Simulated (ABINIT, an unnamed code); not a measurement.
An input for ABINIT 10.8.3.22 (patched build) (SrCl2 (Fm-3m)):

```
acell 3*1.0 Angstrom
rprim 
  -0.000000000000 3.488350000000 3.488350000000
  3.488350000000 -0.000000000000 3.488350000000
  3.488350000000 3.488350000000 -0.000000000000
ntypat 2
znucl 38 17
natom 3
typat 1 2 2
xred 
  0.000000000000 0.000000000000 0.000000000000
  0.250000000000 0.250000000000 0.250000000000
  0.750000000000 0.750000000000 0.750000000000
pp_dirpath "pseudos"
pseudos "Sr.upf, Cl.upf"
ecut 28
ngkpt 4 4 4
nshiftk 1
shiftk 0.11 0.21 0.31
kptopt 3
chksymbreak 0
iscf -2
irdden 1
istwfk *1
nband 27
nbdbuf 4
tolwfr 1e-09
nstep 60
prtvol 0
indata_prefix "in"
outdata_prefix "out"
tmpdata_prefix "tmp"
```

```sh
abinit run.abi > log
```

**Question.** How long will it take on 1 MPI rank of Arm Neoverse V2, shared host, and how much memory?

It took 1.9 min; on shared hardware allow 56 s to 3.8 min. Peak host memory was 0.17 GiB.

[Paths, hosts, dates, memory and timing lines, banners, echoed tables and standing remarks are left out of the program output.]

[Logs are printed without paths, hosts, clocks, repeated set-up lines and the standing remarks that a program may print on its own settings, such as how far it seeks lower states.]

[Runs of the session that timed out or met a known fault of the program may be left out.]

[Hosts, paths, dates, database ids (printed as entryN), source tags and the programs' standing remarks are cut or masked in the printed files.]

[G0W0 gaps are taken among the corrected bands and points alone; a level outside them can change the order at an edge.]

[Where the unnamed code stands beside ABINIT at settings called matched, ABINIT's density can come from a denser mesh and the files from another edition; pairs whose starting gaps differed by over 0.03 eV were left out, so agreement reads better than it is.]
